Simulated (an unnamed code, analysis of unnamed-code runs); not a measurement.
# V_F in KAuF4 (I4/mcm), charge 0

Wanted: the geometry of V_F at charge 0 in KAuF4 (I4/mcm), and the states that it brings. We take a cell of 48 host atoms with 1 F taken out.

Calculated with the unnamed code; plane-wave PAW DFT, PBEsol; relaxation and single points of a defect supercell.

### Step 1. The starting structure

The cell holds 47 atoms: 8 K, 8 Au and 31 F. Cell: a = 8.557 Å, b = 8.557 Å, c = 11.333 Å, α = 90.0°, β = 90.0°, γ = 90.0°. It derives from KAuF4 (space group I4/mcm). Nearest the centre at fractional (0.411, 0.250, 0.381): Au9 at 1.93 Å, F32 at 2.71 Å, K8 at 2.71 Å, K3 at 2.71 Å, F21 at 2.75 Å, Au15 at 3.20 Å, F45 at 3.21 Å, F29 at 3.21 Å.

Screening for the image-charge correction: ε∞ = (2.29, 2.29, 2.43), ε0 = (4.58, 4.58, 4.68), from a response run on this crystal (DFPT, PBEsol) at that run's own cell.

The cell's shortest repeat is 8.6 Å.

The total moment is held at 1 μB.

### Step 2. Relaxation, PBEsol

Random displacements of about 0.05 Å break the site symmetry at the start, so that the relaxation can reach a distorted minimum if there is one. Forces are taken at the zone centre alone. The electron count is odd, so at least one spin is unpaired; this run locks the moment at 1 μB.

File q0_M1.relax_smeared/input.yaml:

```yaml
crystal:
  lattice:
    - [6.05050018, 6.05050018, 0.0]
    - [-6.05050018, 6.05050018, 0.0]
    - [0.0, 0.0, 11.33345684]
  atoms:
    - { symbol: K, position: [0.0, 0.0, 0.75] }
    - { symbol: K, position: [0.0, 0.5, 0.25] }
    - { symbol: K, position: [0.5, 0.0, 0.25] }
    - { symbol: K, position: [0.5, 0.5, 0.75] }
    - { symbol: K, position: [0.0, 0.0, 0.25] }
    - { symbol: K, position: [0.0, 0.5, 0.75] }
    - { symbol: K, position: [0.5, 0.0, 0.75] }
    - { symbol: K, position: [0.5, 0.5, 0.25] }
    - { symbol: Au, position: [0.25, 0.25, 0.5] }
    - { symbol: Au, position: [0.25, 0.75, 0.0] }
    - { symbol: Au, position: [0.75, 0.25, 0.0] }
    - { symbol: Au, position: [0.75, 0.75, 0.5] }
    - { symbol: Au, position: [0.25, 0.25, 0.0] }
    - { symbol: Au, position: [0.25, 0.75, 0.5] }
    - { symbol: Au, position: [0.75, 0.25, 0.5] }
    - { symbol: Au, position: [0.75, 0.75, 0.0] }
    - { symbol: F, position: [0.08923476, 0.25, 0.61944862] }
    - { symbol: F, position: [0.08923476, 0.75, 0.11944862] }
    - { symbol: F, position: [0.58923476, 0.25, 0.11944862] }
    - { symbol: F, position: [0.58923476, 0.75, 0.61944862] }
    - { symbol: F, position: [0.08923476, 0.25, 0.38055138] }
    - { symbol: F, position: [0.08923476, 0.75, 0.88055138] }
    - { symbol: F, position: [0.58923476, 0.25, 0.88055138] }
    - { symbol: F, position: [0.58923476, 0.75, 0.38055138] }
    - { symbol: F, position: [0.41076524, 0.25, 0.38055138] }
    - { symbol: F, position: [0.41076524, 0.75, 0.88055138] }
    - { symbol: F, position: [0.91076524, 0.25, 0.88055138] }
    - { symbol: F, position: [0.91076524, 0.75, 0.38055138] }
    - { symbol: F, position: [0.25, 0.41076524, 0.88055138] }
    - { symbol: F, position: [0.25, 0.91076524, 0.38055138] }
    - { symbol: F, position: [0.75, 0.41076524, 0.38055138] }
    - { symbol: F, position: [0.75, 0.91076524, 0.88055138] }
    - { symbol: F, position: [0.41076524, 0.25, 0.61944862] }
    - { symbol: F, position: [0.41076524, 0.75, 0.11944862] }
    - { symbol: F, position: [0.91076524, 0.25, 0.11944862] }
    - { symbol: F, position: [0.91076524, 0.75, 0.61944862] }
    - { symbol: F, position: [0.25, 0.41076524, 0.11944862] }
    - { symbol: F, position: [0.25, 0.91076524, 0.61944862] }
    - { symbol: F, position: [0.75, 0.41076524, 0.61944862] }
    - { symbol: F, position: [0.75, 0.91076524, 0.11944862] }
    - { symbol: F, position: [0.25, 0.08923476, 0.11944862] }
    - { symbol: F, position: [0.25, 0.58923476, 0.61944862] }
    - { symbol: F, position: [0.75, 0.08923476, 0.61944862] }
    - { symbol: F, position: [0.75, 0.58923476, 0.11944862] }
    - { symbol: F, position: [0.25, 0.08923476, 0.88055138] }
    - { symbol: F, position: [0.25, 0.58923476, 0.38055138] }
    - { symbol: F, position: [0.75, 0.08923476, 0.38055138] }
    - { symbol: F, position: [0.75, 0.58923476, 0.88055138] }
  supercell: [1, 1, 1]
  defects: [{ vacancy: 24 }]
basis:
  ecutwfc: 420
  xc_grid: 2
hamiltonian:
  xc: pbesol
kpoints:
  mp_grid: { grid: [1, 1, 1] }
magnetization:
  spin_polarized: true
  initial_magnetization: 1
  spin_locking: { lock_magnetization: hard }
scf:
  occupations: { method: fermi_dirac, width: 0.01 }
  max_iter: 100
output:
  forces: true
  charged_corrections: { epsilon: [2.29, 2.29, 2.43], static_epsilon: [4.58, 4.58, 4.68] }
relax:
  f_tol: 0.01
  max_steps: 80
  random_displacement: { amplitude: 0.05, seed: 7 }
checkpoint:
  write: "../q0_M1.relax_smeared.run"
  compress: false
  write_wavefunctions: true
  write_every: 100000
```

On the command line:

```sh
$ dft run input.yaml --threads 4 --pin off --max-ram 7536MiB --backend cpu --events-out ev --progress --plain --runs-dir out
```

Numbers of over 12 decimals in the logs are rounded to 6 here.

What it wrote:

```text
[... repeated set-up lines and file paths are left out, and long positions are rounded to six places ...]
Engine: dft, x86_64-unknown-linux-gnu
Pseudopotentials: kind: paw
Pseudopotential: K, paw, valence charge 9, recommended cutoff 420 eV (normal), K.paw
Pseudopotential: Au, paw, valence charge 19, recommended cutoff 420 eV (normal), Au.paw
Pseudopotential: F, paw, valence charge 7, recommended cutoff 420 eV (normal), F.paw
Functional definition: PBEsol
  exchange = pbesol_x
  correlation = pbesol_c
Crystal: 47 atoms, lattice volume = 829.803 Å³
Basis set: ecut = 420 eV, 16165 PW (Γ), exchange–correlation on 120×120×160 points (8 copies of the dense FFT grid, shifted against one another)
Bands: 268, of which v1, the nominal top of the filled ones, is band 221 counted from 1 (220 counted from 0)
Symmetry: 1 space group operations
k-points: 1
Non-local potential: K, projectors of the file, l = 0: 3, l = 1: 2, l = 2: 2
Non-local potential: Au, projectors of the file, l = 0: 3, l = 1: 2, l = 2: 2, l = 3: 1
Non-local potential: F, projectors of the file, l = 0: 2, l = 1: 2, l = 2: 1
PAW form: soft (Blöchl's): semilocal exchange-correlation on the pseudo side does not see the compensation charge
PAW frozen core: K, regenerated for the run's functional, and the local potential with it (the file was generated under x = pbe(κ = 0.804, μ = 0.219515), c = pbe(β = 0.066725))
PAW frozen core: Au, regenerated for the run's functional, and the local potential with it (the file was generated under x = pbe(κ = 0.804, μ = 0.219515), c = pbe(β = 0.066725))
PAW frozen core: F, regenerated for the run's functional, and the local potential with it (the file was generated under x = pbe(κ = 0.804, μ = 0.219515), c = pbe(β = 0.066725))
PAW one-centre angular grid: K, 110 points (default); XC on 64 Gauss nodes
PAW one-centre angular grid: Au, 590 points (default); XC on 64 Gauss nodes
PAW one-centre angular grid: F, 110 points (default); XC on 64 Gauss nodes
Initial density: superposition of atomic densities (chi_scale 0.1, normalization cell, long waves kept (reshape's long-wave potential 0.29 eV rms))
Starting moments: Σ|m| = 1 μB on 47 of 47 sites
Initial wavefunctions: pseudopotential atomic-orbital guess
Functional: x = pbesol(κ = 0.804, μ = 0.123457), c = pbesol(β = 0.046)
SCF iter   1: F=—  HF=-141028.862786 eV  |F-HF|=—  |Δ(HF+E_count)|=         —  Δρ=6.01e-2 (↑5.94e-2 ↓6.01e-2)  dr2=1.03e2  dr2_m=2.00e-1  M=1.000 μB ∫|m|=1.084 μB  β_m=0.30  ethr=3.10e-3  ⟨swp⟩=8.0  Hψ=2322  notcnv=0  defer=38
preconditioner: auto → Resta (q_TF=auto, 2.455 Å⁻¹)  ε∞=4.4  [insulator: Δε(μ)=0.059 eV  Ē_g=13.231 eV  σ=0.010 eV  W_gap=0.90  n_scr=220 (ndim 8)  ℏωp=24.5 eV  f_vac=0.147  D(μ)=9.31/eV (n_scr^D=36)  ε∞_Penn≈4.4]
spin=Collinear: Resta preconditioning applied to the charge; magnetization (m = ρ↑ − ρ↓) channel mixes plain (no charge-response kernel on spin).
SCF iter   2: F=—  HF=-141006.877897 eV  |F-HF|=—  |Δ(HF+E_count)|=    2.20e1  Δρ=3.25e-2 (↑3.00e-2 ↓3.25e-2)  dr2=2.99e1  dr2_m=3.77e-1  M=1.000 μB ∫|m|=1.093 μB  β_m=0.41  ethr=3.10e-3  ⟨swp⟩=3.0  Hψ=1004  notcnv=0  defer=78
SCF iter   3: F=—  HF=-140997.353402 eV  |F-HF|=—  |Δ(HF+E_count)|=    9.52e0  Δρ=1.40e-2 (↑1.39e-2 ↓1.40e-2)  dr2=8.22e0  dr2_m=7.41e-2  M=1.000 μB ∫|m|=1.070 μB  β_m=0.54  ethr=3.10e-3  ⟨swp⟩=2.5  Hψ=941  notcnv=0  defer=78
SCF iter   4: F=—  HF=-140994.032944 eV  |F-HF|=—  |Δ(HF+E_count)|=    3.32e0  Δρ=6.26e-3 (↑5.31e-3 ↓6.26e-3)  dr2=1.44e0  dr2_m=7.51e-3  M=1.000 μB ∫|m|=1.074 μB  β_m=0.56  ethr=1.86e-3  ⟨swp⟩=2.5  Hψ=938  notcnv=0  defer=79
SCF iter   5: F=—  HF=-140993.603837 eV  |F-HF|=—  |Δ(HF+E_count)|=   4.29e-1  Δρ=3.14e-3 (↑2.86e-3 ↓3.14e-3)  dr2=3.65e-1  dr2_m=1.93e-3  M=1.000 μB ∫|m|=1.071 μB  β_m=0.72  ethr=3.26e-4  ⟨swp⟩=2.5  Hψ=871  notcnv=0  defer=80
SCF iter   6: F=—  HF=-140993.541418 eV  |F-HF|=—  |Δ(HF+E_count)|=   6.24e-2  Δρ=1.27e-3 (↑1.15e-3 ↓1.27e-3)  dr2=4.67e-2  dr2_m=3.91e-4  M=1.000 μB ∫|m|=1.071 μB  β_m=0.68  ethr=8.28e-5  ⟨swp⟩=2.0  Hψ=855  notcnv=0  defer=80
SCF iter   7: F=—  HF=-140993.543864 eV  |F-HF|=—  |Δ(HF+E_count)|=   2.45e-3  Δρ=4.40e-4 (↑4.02e-4 ↓4.40e-4)  dr2=5.86e-3  dr2_m=6.75e-5  M=1.000 μB ∫|m|=1.069 μB  β_m=0.81  ethr=1.06e-5  ⟨swp⟩=2.5  Hψ=936  notcnv=0  defer=80
SCF iter   8: F=—  HF=-140993.549050 eV  |F-HF|=—  |Δ(HF+E_count)|=   5.19e-3  Δρ=2.56e-4 (↑2.42e-4 ↓2.56e-4)  dr2=1.91e-3  dr2_m=1.09e-5  M=1.000 μB ∫|m|=1.068 μB  β_m=0.74  ethr=1.33e-6  ⟨swp⟩=2.0  Hψ=794  notcnv=0  defer=80
SCF iter   9: F=—  HF=-140993.548668 eV  |F-HF|=—  |Δ(HF+E_count)|=   3.82e-4  Δρ=1.08e-4 (↑1.01e-4 ↓1.08e-4)  dr2=4.54e-4  dr2_m=3.49e-6  M=1.000 μB ∫|m|=1.067 μB  β_m=0.75  ethr=4.33e-7  ⟨swp⟩=2.0  Hψ=820  notcnv=0  defer=80
SCF iter  10: F=—  HF=-140993.548815 eV  |F-HF|=—  |Δ(HF+E_count)|=   1.47e-4  Δρ=5.61e-5 (↑5.35e-5 ↓5.61e-5)  dr2=1.16e-4  dr2_m=9.07e-7  M=1.000 μB ∫|m|=1.067 μB  β_m=0.75  ethr=1.03e-7  ⟨swp⟩=2.0  Hψ=811  notcnv=0  defer=80
SCF iter  11: F=—  HF=-140993.548828 eV  |F-HF|=—  |Δ(HF+E_count)|=   1.34e-5  Δρ=2.41e-5 (↑2.41e-5 ↓2.39e-5)  dr2=2.84e-5  dr2_m=3.00e-8  M=1.000 μB ∫|m|=1.067 μB  β_m=0.78  ethr=2.64e-8  ⟨swp⟩=2.0  Hψ=811  notcnv=0  defer=80
SCF iter  12: F=—  HF=-140993.548832 eV  |F-HF|=—  |Δ(HF+E_count)|=   3.39e-6  Δρ=1.62e-5 (↑1.60e-5 ↓1.62e-5)  dr2=7.76e-6  dr2_m=6.75e-9  M=1.000 μB ∫|m|=1.067 μB  β_m=0.71  ethr=6.45e-9  ⟨swp⟩=2.0  Hψ=894  notcnv=0  defer=80
SCF iter  13: F=-140993.548832 eV  HF=-140993.548831 eV  |F-HF|=5.30e-7  |Δ(HF+E_count)|=   4.10e-7  Δρ=5.79e-6 (↑5.79e-6 ↓5.70e-6)  dr2=1.13e-6  dr2_m=3.45e-9  M=1.000 μB ∫|m|=1.067 μB  ethr=5.67e-10  ⟨swp⟩=3.0  Hψ=1420  notcnv=0
SCF 1 converged in 13 iterations: F = -140993.548832 eV  dr2 = 1.13e-6
  greatest PAW one-centre occupation: 1.001 electrons in one spin orbital (limit 2), on the Au atom at site 9 (counted from 0), in its partial waves of l = 0
relax step   1: F+E_penalty+E_count = -140993.54883186 eV  Δ(F+E_penalty+E_count) = +0.000e0 eV  max|allowed force component| = 2.848e0 eV/Å  Δτ_max = 0.0000 Å  (13 SCF iters, dr2 threshold 2.50e-6 eV, accepted)
[... the SCF cycles and remarks between the steps are left out from here to the last step ...]
relax step   2: F+E_penalty+E_count = -140994.39279605 eV  Δ(F+E_penalty+E_count) = -8.440e-1 eV  max|allowed force component| = 7.642e-1 eV/Å  Δτ_max = 0.1868 Å  (8 SCF iters, dr2 threshold 1.00e-4 eV, accepted)
relax step   3: F+E_penalty+E_count = -140994.48002042 eV  Δ(F+E_penalty+E_count) = -8.722e-2 eV  max|allowed force component| = 1.408e-1 eV/Å  Δτ_max = 0.1261 Å  (7 SCF iters, dr2 threshold 3.65e-5 eV, accepted)
relax step   4: F+E_penalty+E_count = -140994.49106063 eV  Δ(F+E_penalty+E_count) = -1.104e-2 eV  max|allowed force component| = 4.324e-2 eV/Å  Δτ_max = 0.0631 Å  (8 SCF iters, dr2 threshold 1.24e-6 eV, accepted)
relax step   5: F+E_penalty+E_count = -140994.49446472 eV  Δ(F+E_penalty+E_count) = -3.404e-3 eV  max|allowed force component| = 1.072e-2 eV/Å  Δτ_max = 0.0313 Å  (8 SCF iters, dr2 threshold 1.17e-7 eV, accepted)
relax step   6: F+E_penalty+E_count = -140994.49432259 eV  Δ(F+E_penalty+E_count) = +1.421e-4 eV  max|allowed force component| = 2.551e-2 eV/Å  Δτ_max = 0.0153 Å  (8 SCF iters, rejected (line search))
relax step   7: F+E_penalty+E_count = -140994.49446478 eV  Δ(F+E_penalty+E_count) = -5.329e-8 eV  max|allowed force component| = 1.072e-2 eV/Å  Δτ_max = 0.0000 Å  (8 SCF iters, accepted)
relax step   8: F+E_penalty+E_count = -140994.49432838 eV  Δ(F+E_penalty+E_count) = +1.364e-4 eV  max|allowed force component| = 2.533e-2 eV/Å  Δτ_max = 0.0152 Å  (8 SCF iters, rejected (line search))
relax step   9: F+E_penalty+E_count = -140994.49469361 eV  Δ(F+E_penalty+E_count) = -2.288e-4 eV  max|allowed force component| = 6.912e-3 eV/Å  Δτ_max = 0.0074 Å  (8 SCF iters, accepted)
SCF iter   1: F=—  HF=-140994.497024 eV  |F-HF|=—  |Δ(HF+E_count)|=         —  Δρ=8.79e-4 (↑8.79e-4 ↓8.66e-4)  dr2=5.47e-3  dr2_m=3.29e-5  M=1.000 μB ∫|m|=1.064 μB  β_m=0.30  ethr=1.71e-5  ⟨swp⟩=5.0  Hψ=1384  notcnv=0  defer=79
SCF iter   2: F=—  HF=-140994.496198 eV  |F-HF|=—  |Δ(HF+E_count)|=   8.26e-4  Δρ=5.88e-4 (↑5.88e-4 ↓5.80e-4)  dr2=2.34e-3  dr2_m=1.67e-5  M=1.000 μB ∫|m|=1.064 μB  β_m=0.58  ethr=1.24e-6  ⟨swp⟩=2.0  Hψ=635  notcnv=0  defer=80
SCF iter   3: F=—  HF=-140994.495684 eV  |F-HF|=—  |Δ(HF+E_count)|=   5.14e-4  Δρ=6.62e-5 (↑6.44e-5 ↓6.62e-5)  dr2=4.56e-5  dr2_m=3.13e-7  M=1.000 μB ∫|m|=1.064 μB  β_m=0.62  ethr=5.30e-7  ⟨swp⟩=2.0  Hψ=830  notcnv=0  defer=80
SCF iter   4: F=—  HF=-140994.494878 eV  |F-HF|=—  |Δ(HF+E_count)|=   8.07e-4  Δρ=2.96e-5 (↑2.86e-5 ↓2.96e-5)  dr2=1.24e-5  dr2_m=5.40e-8  M=1.000 μB ∫|m|=1.064 μB  β_m=0.64  ethr=1.03e-8  ⟨swp⟩=2.0  Hψ=817  notcnv=0  defer=80
SCF iter   5: F=—  HF=-140994.494878 eV  |F-HF|=—  |Δ(HF+E_count)|=   3.33e-8  Δρ=1.07e-5 (↑1.03e-5 ↓1.07e-5)  dr2=1.83e-6  dr2_m=7.34e-9  M=1.000 μB ∫|m|=1.064 μB  β_m=0.70  ethr=2.82e-9  ⟨swp⟩=2.0  Hψ=776  notcnv=0  defer=80
SCF iter   6: F=—  HF=-140994.494878 eV  |F-HF|=—  |Δ(HF+E_count)|=   2.92e-7  Δρ=3.62e-6 (↑3.57e-6 ↓3.62e-6)  dr2=3.54e-7  dr2_m=3.14e-10  M=1.000 μB ∫|m|=1.064 μB  β_m=0.67  ethr=4.15e-10  ⟨swp⟩=2.0  Hψ=817  notcnv=0  defer=80
SCF iter   7: F=-140994.494878 eV  HF=-140994.494878 eV  |F-HF|=3.29e-8  |Δ(HF+E_count)|=   5.84e-8  Δρ=8.54e-7 (↑8.38e-7 ↓8.54e-7)  dr2=3.57e-8  dr2_m=8.24e-11  M=1.000 μB ∫|m|=1.064 μB  ethr=2.27e-11  ⟨swp⟩=3.0  Hψ=1426  notcnv=0
SCF 10 converged in 7 iterations: F = -140994.494878 eV  dr2 = 3.57e-8
relax step  10: F+E_penalty+E_count = -140994.49487798 eV  Δ(F+E_penalty+E_count) = -1.844e-4 eV  max|allowed force component| = 8.515e-3 eV/Å  Δτ_max = 0.0180 Å  (7 SCF iters, accepted)
NSCF: frozen V_eff on 1 k-points
the band table was solved once a step of the walk had ended and its energy, with any forces and stress, was formed, with the checks that follow a solve (2008 applications of the Hamiltonian). They found nothing against the state; [...]
SCF converged after 7 iterations
Stability checked in part: among states of this total moment the steps that led to this state did not find it unstable. No probe was made; neither looks for a lower state of another moment (fixed_total_moment; see scf.lower_state_search)
Magnetization: 1.0000 μB (221.0000 up, 220.0000 down)
Absolute magnetization: 1.0594 μB (∫|ρ↑−ρ↓|, with the PAW one-centre terms)
Spin contamination: 0.0016 ħ² per cell (⟨S²⟩ above its minimum at these occupations)
Per-site moments (μB) at R_I (Å): [(0.000709516, 1.069266), (0.000144841, 1.086748), (0.000304429, 1.090386), [... 44 left out ...]
Free energy (F): -140994.494878 eV
Harris-Foulkes:  -140994.494878 eV  (|F-HF|=3.29e-8)
Internal energy: -140994.494878 eV  (E = F + TS)
E sigma→0 (E₀):  -140994.494878 eV
Fermi energy:    3.835832 (↑ 4.173003, ↓ 3.621242) eV
--- Per-component energies (eV) ---
  E_band       = -6131.658083
  E_kinetic    = 13192.507053
  E_local      = -51678.656402  (includes V_loc(G=0)·N_el)
  E_nonlocal   = 3017.739003
  E_hartree    = 20548.498119
  E_xc         = -5289.568911
  E_vxc        = -6610.789210  (∫ρ·V_xc dr)
  E_paw        = -88600.967428  (= ΣΔE_a)
  E_vpaw       = -5149.522291  (= ΣTr[D̂ρ^β])
  E_aug_tail   = 0.070836  (compensation charges beyond the density's cutoff)
  E_ewald      = -32188.771783
  E_core_change = 4.654636  (= ΣΔE_core)
  E_smearing   = -0.000000  (= −TS)
  E_closure    = -0.000000  (closes the sum)
  Σ components = -140994.494878   (vs F -140994.494878, Δ=0.00e0)
--- Forces (eV/Å), atoms counted from 1 ---
  atom   1  K      0.00085211    -0.00127320     0.00235248
  atom   2  K      0.00030182    -0.00010500     0.00008855
  atom   3  K     -0.00101452     0.00093023     0.00072688
  [... 4 atoms left out ...]
  atom   8  K      0.00119674    -0.00102873     0.00075364
  atom   9  Au    -0.00576210    -0.00317098    -0.00083458
  [... 5 atoms left out ...]
  atom  15  Au     0.00851499     0.00750078     0.00093435
  [... 5 atoms left out ...]
  atom  21  F      0.00098625    -0.00023292    -0.00117407
  [... 7 atoms left out ...]
  atom  29  F      0.00073862    -0.00003816     0.00027834
  atom  30  F     -0.00115431    -0.00178551     0.00001536
  [... 1 atom left out ...]
  atom  32  F      0.00163327     0.00029493     0.00376590
  [... 12 atoms left out ...]
  atom  45  F     -0.00042486     0.00138279     0.00076107
  atom  46  F     -0.00236201    -0.00105800     0.00023632
  [... 1 atom left out ...]
  max |Σ_I F_I| component: 1.19e-4 eV/Å
--- Band table (eV) ---
  k-point 0 ↑: bands = ["-102.3581", "-102.3578", "-102.3535", "-102.3353", [... 260 left out ...] "13.4425", "13.4839", "13.5426", "13.6416"]
  k-point 0 ↓: bands = ["-102.3580", "-102.3578", "-102.3535", "-102.3353", [... 260 left out ...] "13.4624", "13.4853", "13.5451", "13.6454"]
--- Relaxed structure (10 steps of the walk, 8 accepted, 0 SCFs on fresh bases) ---
  F+E_penalty+E_count = -140994.49487798 eV   max|allowed force component| = 8.515e-3 eV/Å
  atoms:
    - { symbol: K, position: [-0.000816, 0.001476, 0.749597] }
    - { symbol: K, position: [0.001564, 0.497942, 0.253812] }
    - { symbol: K, position: [0.506922, -0.011770, 0.242261] }
    [... 4 atoms left out ...]
    - { symbol: K, position: [0.506883, 0.509972, 0.242281] }
    - { symbol: Au, position: [0.242054, 0.249047, 0.499645] }
    [... 5 atoms left out ...]
    - { symbol: Au, position: [0.745691, 0.249082, 0.500714] }
    [... 5 atoms left out ...]
    - { symbol: F, position: [0.078569, 0.249081, 0.377723] }
    [... 7 atoms left out ...]
    - { symbol: F, position: [0.262346, 0.910452, 0.377548] }
    - { symbol: F, position: [0.738790, 0.409735, 0.380870] }
    [... 1 atom left out ...]
    - { symbol: F, position: [0.419602, 0.249115, 0.609815] }
    [... 12 atoms left out ...]
    - { symbol: F, position: [0.262318, 0.587651, 0.377613] }
    - { symbol: F, position: [0.738840, 0.088454, 0.380845] }
    [... 1 atom left out ...]
```

It took 27 s on 4 threads of AMD EPYC 9R45, shared host; peak memory 1.6 GiB.

Step by step:

```
step  energy less that of the first step (eV)  largest force component (eV/Å)
   1                                   0.0000                          2.8480
   2                                  -0.8440                          0.7642
   3                                  -0.9312                          0.1408
   4                                  -0.9422                          0.0432
   5                                  -0.9456                          0.0107
   6                                  -0.9455                          0.0255
   7                                  -0.9456                          0.0107
   8                                  -0.9455                          0.0253
   9                                  -0.9459                          0.0069
  10                                  -0.9460                          0.0085
```

Relaxation steps 6, 8 were tried and not accepted.

The atoms that moved most (Å, from the sites as typed, ahead of the random displacement, the mean shift of all atoms taken out):

```
atom      dx      dy      dz  length
 F17  -0.128  -0.128   0.105   0.210
  K3   0.110  -0.022  -0.084   0.140
  K8  -0.022   0.110  -0.084   0.140
 F32   0.055   0.056  -0.105   0.132
 F33   0.046   0.046  -0.095   0.115
 F29   0.073   0.080  -0.030   0.113
 F45   0.081   0.073  -0.030   0.113
 F25  -0.049  -0.048  -0.085   0.109
```

The largest force component ends at 0.0085 eV/Å, within the tolerance of 0.01 eV/Å. The energy fell by 0.95 eV, counted from the randomly displaced start.

The atoms nearest to the centre after the run:

```
atom  distance (Å)
 Au9         1.976
 F32         2.599
  K8         2.843
 F21         2.843
  K3         2.855
 F30         3.122
 F46         3.129
 F45         3.156
 F29         3.171
Au15         3.173
```

(Part 1 of 2 ends here.)

[Logs are printed without paths, hosts, clocks, repeated set-up lines and the standing remarks that a program may print on its own settings, such as how far it seeks lower states.]

[Hosts, paths, dates, database ids (printed as entryN), source tags and the programs' standing remarks are cut or masked in the printed files.]

[A defect's name tells the site on which it was built; relaxed atoms can leave that site.]

[For some hosts the program warned that the k-mesh of the response run may be too coarse for force constants and the static dielectric constant; such warnings are not shown here.]
